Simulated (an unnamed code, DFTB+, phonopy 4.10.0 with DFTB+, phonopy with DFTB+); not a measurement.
# CoSi2 (Fm-3m): cheap methods against DFT phonons, part 2 of 3

Aim: how near do cheap force models come to DFT for the phonons of CoSi2 (Fm-3m)?

unnamed code; DFT PBE, scalar-relativistic, plane waves, PAW (first level; the others are named where they enter).

So far. Step 5 (Linear response in the unnamed code): The lowest mode on the 3×3×3 mesh, acoustic ones at Γ apart, lies at 100 cm⁻¹. Step 6 (Displaced cells, DFTB+ GFN1-xTB): The largest force components lie between 0.28 and 0.37 eV/Å.

The database entry behind the starting cell differs from later determinations by our own check (0.1 to 0.3 % short, probably kX units), so it need not match the best structure at ambient conditions.

**7. Force constants by phonopy, DFTB+ GFN1-xTB**

Level of this step: GFN1-xTB tight binding, periodic (phonopy 4.10.0 with DFTB+).

Forces over shifts give the constants, symmetry fills in the rest, and the drift of the forces is removed so that the acoustic modes vanish at Γ. Only wavevectors that fit the supercell are exact.

Contents of phonons.py:

```python
import numpy as np
import phonopy

ph = phonopy.load('phonopy_disp.yaml', produce_fc=False, is_nac=False)
f = np.load('forces.npy')
ph.forces = f - f.mean(axis=1, keepdims=True)
ph.produce_force_constants()
ph.symmetrize_force_constants()
ph.run_mesh([3, 3, 3], is_gamma_center=True)
m = ph.get_mesh_dict()
for q, w, x in zip(m['qpoints'], m['weights'], m['frequencies']):
    print('q', np.round(q, 4), 'weight', w, 'THz', np.round(x, 3))
ph.run_mesh([15, 15, 15], is_gamma_center=True)
ph.run_thermal_properties(temperatures=[100, 300], cutoff_frequency=0.05)
for t, F, S, C in zip(*ph.thermal_properties.thermal_properties):
    print(f'T {t:.0f} K  F {F:.3f} kJ/mol  S {S:.3f} J/K/mol  Cv {C:.3f} J/K/mol')
```

Launch:

```sh
$ python phonons.py
```

What it wrote:

```text
<dir> DeprecationWarning: get_mesh_dict() is deprecated. Use the mesh property to access the Mesh result object; its qpoints, weights, frequencies, eigenvectors, and group_velocities attributes replace the dict keys.
  m = ph.get_mesh_dict()
q [0. 0. 0.] weight 1 THz [-0.     0.     0.    11.307 11.307 11.307 11.902 11.902 11.902]
q [0.3333 0.     0.    ] weight 8 THz [ 2.691  2.691  6.498 10.588 10.644 10.644 12.982 12.982 13.036]
q [0.3333 0.3333 0.    ] weight 6 THz [ 3.517  3.517  7.714  9.296  9.296 10.091 12.644 13.724 13.724]
q [-0.3333  0.3333  0.    ] weight 12 THz [ 3.634  5.81   6.09   9.214  9.907 11.986 12.297 13.406 13.642]
T 100 K  F 16.342 kJ/mol  S 13.103 J/K/mol  Cv 23.122 J/K/mol
T 300 K  F 8.818 kJ/mol  S 60.664 J/K/mol  Cv 61.198 J/K/mol
```

Worked out from the results:

```
mean frequency                                                     : 311.6 cm⁻¹
Debye temperature (second moment)                                  : 623 K
logarithmic mean frequency                                         : 278.1 cm⁻¹
highest optical zone-centre mode (no LO-TO term)                   : 397.0 cm⁻¹
lowest optical zone-centre mode                                    : 377.2 cm⁻¹
lowest mode on the q mesh (acoustic ones at the zone centre apart) : 89.78 cm⁻¹
zero-point energy per atom                                         : 57.96 meV
heat capacity at 300 K                                             : 20.40 J/(mol atoms K)
vibrational entropy at 300 K                                       : 20.24 J/(mol atoms K)
```

No LO-TO term; unit eigenvectors of the mass-weighted matrix. Modes at Γ, with each element's share of the kinetic energy:

```tsv
mode	frequency (cm⁻¹)	symmetry	Co %	Si %
1	0.0	T1u	51	49
2	0.0	T1u	51	49
3	0.0	T1u	51	49
4	377.2	T2g	0	100
5	377.2	T2g	0	100
6	377.2	T2g	0	100
7	397.0	T1u	49	51
8	397.0	T1u	49	51
9	397.0	T1u	49	51
```

Frequencies (cm⁻¹) at each irreducible wavevector; negative means imaginary. Frequencies by wavevector:

```tsv
q (fractions)	star	mode 1	mode 2	mode 3	mode 4	mode 5	mode 6	mode 7	mode 8	mode 9
0 0 0	1	0	0	0	377.2	377.2	377.2	397	397	397
0.3333 0 0	8	89.78	89.78	216.7	353.2	355	355	433.1	433.1	434.8
0.3333 0.3333 0	6	117.3	117.3	257.3	310.1	310.1	336.6	421.8	457.8	457.8
-0.3333 0.3333 0	12	121.2	193.8	203.1	307.3	330.5	399.8	410.2	447.2	455
```

Phonopy, no LO-TO term. The phonon branches at the labelled points (cm⁻¹):

```tsv
point	branch 1	branch 2	branch 3	branch 4	branch 5	branch 6	branch 7	branch 8	branch 9
Γ	0	0	0	377	377	377	397	397	397
halfway	94	94	214	323	323	356	420	446	446
X	138	138	297	298	298	311	413	469	469
halfway	135	150	260	303	310	338	414	465	467
U	128	177	226	308	318	377	414	454	461
jump to K	128	177	226	308	318	377	414	454	461
halfway	89	112	200	320	357	368	422	434	443
Γ	0	0	0	377	377	377	397	397	397
halfway	75	75	186	340	358	358	425	425	436
L	101	101	237	354	354	398	409	440	440
halfway	116	158	223	322	334	400	419	436	454
W	136	201	201	301	311	416	420	420	467
halfway	137	158	248	300	311	359	414	457	468
X	138	138	297	298	298	311	413	469	469
```

The phonon branches as a text plot (rows in cm⁻¹):

```
    459 |       *************                        ************
    440 |    ***          *********        *************    *
    420 |  ***************** ** *****   ******  *  **************
    401 |****             ****    ********       *********  *
    381 |****                 *  ********       *
    361 |  * ***         *    ***  **** ***********          *
    342 |   **  **      *   **   ***     *****     ****       *
    322 |     *** *** ** ***   ***                   *****     *
    303 |        **************                        **********
    283 |          *  *                                         *
    264 |        **    *                                      **
    244 |       *       *                        ***         *
    225 |                *                    ***   ***     *
    205 |      *          *******            *         *****
    186 |     *           ***    *          *          **  **
    166 |               **   *    *        *          *      *
    147 |    *       ***      *                      *       ****
    127 |   *    ****  ******  *   *      *         *  ******
    107 |       *            ****        *      *******
     88 |  *  **                **  *        ***
     68 |    *                    *     *  **
     49 | * *                      * **  **
     29 |  *                        *   *
     10 |**                          ***
         Γ           X  U|K            Γ         L        W     X
```

The phonon density of states has structure finer than the step of the table below, so its rows give means over 20 cm⁻¹, whole bins alone (the curve runs from -10 to 493 cm⁻¹). Peaks (cm⁻¹: height): Co 125.9: 0.0203, 223.9: 0.0205, 438.9: 0.0218; Si 110.1: 0.0106, 223.9: 0.00859, 312.4: 0.0430, 419.9: 0.0447, 438.9: 0.0478.

Phonopy on the run's constants, 19x19x19 mesh, Gaussian sigma 3.6 cm-1. Table of phonon density of states by wavenumber; means over each step; values in 1/cm⁻¹/cell:

```tsv
wavenumber (cm⁻¹)	Co	Si
0	1.2e-5	1.1e-5
20	1.8e-4	1.7e-4
40	8.1e-4	7.2e-4
60	0.00195	0.00160
80	0.00477	0.00348
100	0.0133	0.00815
120	0.0191	0.0102
140	0.0121	0.00613
160	0.00757	0.00380
180	0.00622	0.00297
200	0.00597	0.00258
220	0.0173	0.00720
240	0.00701	0.00314
260	0.00178	9.1e-4
280	5.0e-4	2.7e-4
300	2.7e-4	0.0163
320	0.00145	0.0386
340	0.00196	0.0350
360	0.00166	0.0269
380	0.00160	0.0141
400	0.00253	0.0132
420	0.0118	0.0374
440	0.0188	0.0418
460	0.0109	0.0244
480	4.6e-4	0.00104
```

Harmonic thermodynamic functions per atom, summed over the density of states scaled to three modes an atom; melting is ignored. Thermodynamic functions:

```tsv
T (K)	F_vib (meV/atom)	S (J/mol-atom/K)	C_V (J/mol-atom/K)
0	57.96	0	0
50	57.81	1.071	2.573
100	56.45	4.379	7.711
200	47.63	12.71	16.43
300	30.43	20.24	20.4
400	6.16	26.38	22.2
500	-23.88	31.45	23.13
600	-58.75	35.72	23.66
700	-97.71	39.39	23.99
800	-140.2	42.61	24.21
900	-185.9	45.47	24.36
1000	-234.4	48.04	24.47
```

The highest mode goes from 384 cm⁻¹ in the first level to 469 cm⁻¹ in the same cell, which was relaxed with PBE and not with GFN1-xTB.

**8. Side by side: unnamed-code PBE and DFTB+ GFN1-xTB**

Modes are matched by rank at each shared wavevector, so modes of unlike symmetry can be paired where their order differs.

Numbers from this step:

```yaml
root_mean_square_difference: 54.05 cm⁻¹
largest_difference: 88.46 cm⁻¹
root_mean_square_difference_on_the_path: 53.2 cm⁻¹
largest_difference_on_the_path: 91.2 cm⁻¹
```

The 12 of 33 modes that differ most. Frequencies side by side:

```tsv
q (reciprocal lattice)	mode	unnamed-code PBE (cm⁻¹)	DFTB+ GFN1-xTB (cm⁻¹)
0 0 0	7	331.8	397
0 0 0	8	331.8	397
0 0 0	9	331.8	397
0 0 0.3333	7	350.9	433.1
0 0 0.3333	8	350.9	433.1
0 0 0.3333	9	361.9	434.8
0 0.3333 0.3333	7	369.3	421.8
0 0.3333 0.3333	8	369.3	457.8
0 0.3333 0.3333	9	373.7	457.8
0 0.3333 -0.3333	6	325.2	399.8
0 0.3333 -0.3333	8	365.9	447.2
0 0.3333 -0.3333	9	377.4	455
```

Lines: unnamed-code PBE. The phonon branches at the labelled points (cm⁻¹):

```tsv
point	branch 1	branch 2	branch 3	branch 4	branch 5	branch 6	branch 7	branch 8	branch 9
Γ	0	0	0	331	331	331	332	332	332
halfway	118	118	201	290	290	303	362	362	364
X	183	183	262	272	272	285	376	378	378
halfway	177	198	261	263	274	296	373	376	379
U	161	227	243	261	282	314	367	371	378
K	161	227	243	261	282	314	367	371	378
halfway	97	132	204	282	317	322	342	348	373
Γ	0	0	0	331	331	331	332	332	332
halfway	85	85	188	305	311	311	347	347	362
L	109	109	280	306	306	332	344	354	354
halfway	140	175	266	275	290	337	344	370	370
W	194	229	229	257	273	342	342	371	384
halfway	188	198	258	260	272	306	369	373	382
X	183	183	262	272	272	285	376	378	378
```

The same for DFTB+ GFN1-xTB:

```tsv
point	branch 1	branch 2	branch 3	branch 4	branch 5	branch 6	branch 7	branch 8	branch 9
Γ	0	0	0	377	377	377	397	397	397
X	138	138	297	298	298	311	413	469	469
U	128	177	226	308	318	377	414	454	461
K	128	177	226	308	318	377	414	454	461
Γ	0	0	0	377	377	377	397	397	397
L	101	101	237	354	354	398	409	440	440
W	136	201	201	301	311	416	420	420	467
X	138	138	297	298	298	311	413	469	469
```

The first set of phonon branches as a text plot (rows in cm⁻¹):

```
    459 |
    440 |
    420 |
    401 |
    381 |        ****************                      **********
    361 |    *****      *******  ***      *************  *****
    342 | ****               ********** *******  ***********
    322 |*****            ***  *************   ***          *
    303 |   *****      ***   ***  **     *************       **
    283 |      **************  ***               *********     **
    264 |         *************                 *    ************
    244 |        *       *****                **       *** ***
    225 |       *        ***  **                         ***
    205 |      *       **   *   *            *         **   **
    186 |           ****     *   *          *            ********
    166 |     *   **    **    *            *         ****
    147 |    *   *        ***  *  *                   *
    127 |      **            ** *  *      *        ***
    107 |   * *                * *       *    *******
     88 |    *                  *** *       **
     68 |  **                     **    * **
     49 |  *                       ****  *
     29 | *                         *** *
     10 |*                             *
         Γ           X   K             Γ         L        W     X
```

Differences on the mesh leave out the acoustic modes at Γ and count each listed wavevector once.

The largest difference on the solved modes is 88.5 cm⁻¹, 23 % of the first level's highest frequency, between 369 and 458 cm⁻¹ as paired by rank.

**9. The level's own cell, DFTB+ GFN1-xTB**

A level has its own equilibrium cell, which is sought here; levels that aren't relaxed below take the first one's cell. 

Contents of relax.py:

```python
import os
import numpy as np
from ase.io import read, write
from ase.units import Rydberg
from ase.calculators.dftb import Dftb
from ase.constraints import FixSymmetry
from ase.optimize import BFGS
from ase.filters import FrechetCellFilter

def calculator(label):
    return Dftb(label=label, directory=label, kpts={'size': (12, 12, 12), 'gamma': True}, Hamiltonian_='xTB', Hamiltonian_Method='GFN1-xTB', Hamiltonian_SCCTolerance=1e-8, Hamiltonian_MaxSCCIterations=200, Hamiltonian_Filling='Fermi { Temperature [K] = 1160 }', Hamiltonian_Mixer='Broyden { MixingParameter = 0.1 }')

atoms = read('POSCAR')
atoms.set_constraint(FixSymmetry(atoms))
atoms.calc = calculator('relax')
opt = BFGS(FrechetCellFilter(atoms), trajectory='relax.traj')
if not opt.run(fmax=0.002, steps=60):
    raise RuntimeError('relaxation not converged')
print('cell', atoms.cell.cellpar().round(4), 'volume per atom', round(atoms.get_volume() / len(atoms), 4))
atoms.set_constraint()
if not os.environ.get('OMPI_COMM_WORLD_RANK', '0').strip('0'):
    write('POSCAR_relaxed', atoms, format='vasp', direct=True, parallel=False)
```

Contents of POSCAR:

```
Co Si
 1.0000000000000000
    -2.6798197573339388    0.0000000000000000    2.6798197573339388
     0.0000000000000000    2.6798197573339388    2.6798197573339388
    -2.6798197573339388    2.6798197573339388    0.0000000000000000
 Co  Si 
   1   2
Direct
  0.0000000000000000 -0.0000000000000000 -0.0000000000000000
  0.7500000000000001  0.7500000000000001  0.7500000000000001
  0.2500000000000000  0.2500000000000000  0.2500000000000000
```

Launch:

```sh
$ OMP_NUM_THREADS=2 python relax.py
```

What it wrote:

```text
[clock times left out]
Step          Energy          fmax
BFGS:    0     -196.620098        1.153586
BFGS:    1     -196.666131        0.860789
BFGS:    2     -196.722715        0.090966
BFGS:    3     -196.722239        0.008369
BFGS:    4     -196.722113        0.000092
cell [ 3.8809  3.8809  3.8809 60.     60.     60.    ] volume per atom 13.7772
```

Relaxation path:

```tsv
step	energy less that of the first step (eV)	volume (Å³)
1	0.0000	38.49
2	-0.0460	39.13
3	-0.1026	41.07
4	-0.1021	41.31
5	-0.1020	41.33
```

```tsv
conventional cell, symmetrised	before	after	change
a (Å)	5.360	5.488	+2.4 %
b (Å)	5.360	5.488	+2.4 %
c (Å)	5.360	5.488	+2.4 %
volume (Å³/atom)	12.83	13.78	+7.4 %
```

Final coordinates:

```
Co Si
1.0
    -2.74421    0.00000    2.74421
     0.00000    2.74421    2.74421
    -2.74421    2.74421    0.00000
Co Si
1 2
Direct
  0.00000 0.00000 0.00000
  0.75000 0.75000 0.75000
  0.25000 0.25000 0.25000
```

Numbers from this step:

```
volume per atom : 13.78 Å³
```

Its volume is 7.4 % above that of the first level.

**10. Displaced cells, DFTB+ GFN1-xTB (own cell)**

Contents of forces.py:

```python
import os
import numpy as np
from ase.io import read, write
from ase.units import Rydberg
from ase.calculators.dftb import Dftb
from glob import glob

def calculator(label):
    return Dftb(label=label, directory=label, kpts={'size': (4, 4, 4), 'gamma': True}, Hamiltonian_='xTB', Hamiltonian_Method='GFN1-xTB', Hamiltonian_SCCTolerance=1e-8, Hamiltonian_MaxSCCIterations=200, Hamiltonian_Filling='Fermi { Temperature [K] = 1160 }', Hamiltonian_Mixer='Broyden { MixingParameter = 0.1 }')

forces = []
for name in sorted(glob('POSCAR-*')):
    atoms = read(name, format='vasp')
    atoms.calc = calculator(name.replace('POSCAR', 'disp'))
    forces.append(atoms.get_forces())
    print(name, 'energy', round(atoms.get_potential_energy(), 6), 'eV  largest force', round(float(abs(forces[-1]).max()), 5), 'eV/A', flush=True)
np.save('forces.npy', np.array(forces))
```

Contents of POSCAR:

```
Co Si
 1.0000000000000000
    -2.7442122999999996    0.0000000000000000    2.7442122999999996
     0.0000000000000000    2.7442122999999996    2.7442123000000000
    -2.7442122999999996    2.7442122999999996    0.0000000000000000
 Co  Si 
   1   2
Direct
 -0.0000000000000000  0.0000000000000000  0.0000000000000000
  0.7500000000000000  0.7500000000000000  0.7500000000000000
  0.2500000000000000  0.2500000000000001  0.2499999999999999
```

Contents of displace.py:

```python
import phonopy
from phonopy.interface.calculator import read_crystal_structure, write_supercells_with_displacements
cell, info = read_crystal_structure('POSCAR', interface_mode='vasp')
ph = phonopy.Phonopy(cell, supercell_matrix=[3, 3, 3], primitive_matrix='P')
ph.generate_displacements(distance=0.03)
write_supercells_with_displacements('vasp', ph.supercell, ph.supercells_with_displacements)
ph.save('phonopy_disp.yaml')
print(len(ph.supercells_with_displacements), 'displaced supercells of', len(ph.supercell), 'atoms')
```

Launch:

```sh
$ python displace.py
$ OMP_NUM_THREADS=2 python forces.py
```

What it wrote:

```text
POSCAR-001 energy -5311.491584 eV  largest force 0.2569 eV/A
POSCAR-002 energy -5311.492924 eV  largest force 0.19582 eV/A
```

The largest force components lie between 0.20 and 0.26 eV/Å.

[end of part 2 of 3]

[Host names and launcher messages were left out of these logs when they were recorded.]

[Logs are printed without paths, hosts, clocks, repeated set-up lines and the standing remarks that a program may print on its own settings, such as how far it seeks lower states.]

[Hosts, paths, dates, database ids (printed as entryN), source tags and the programs' standing remarks are cut or masked in the printed files.]
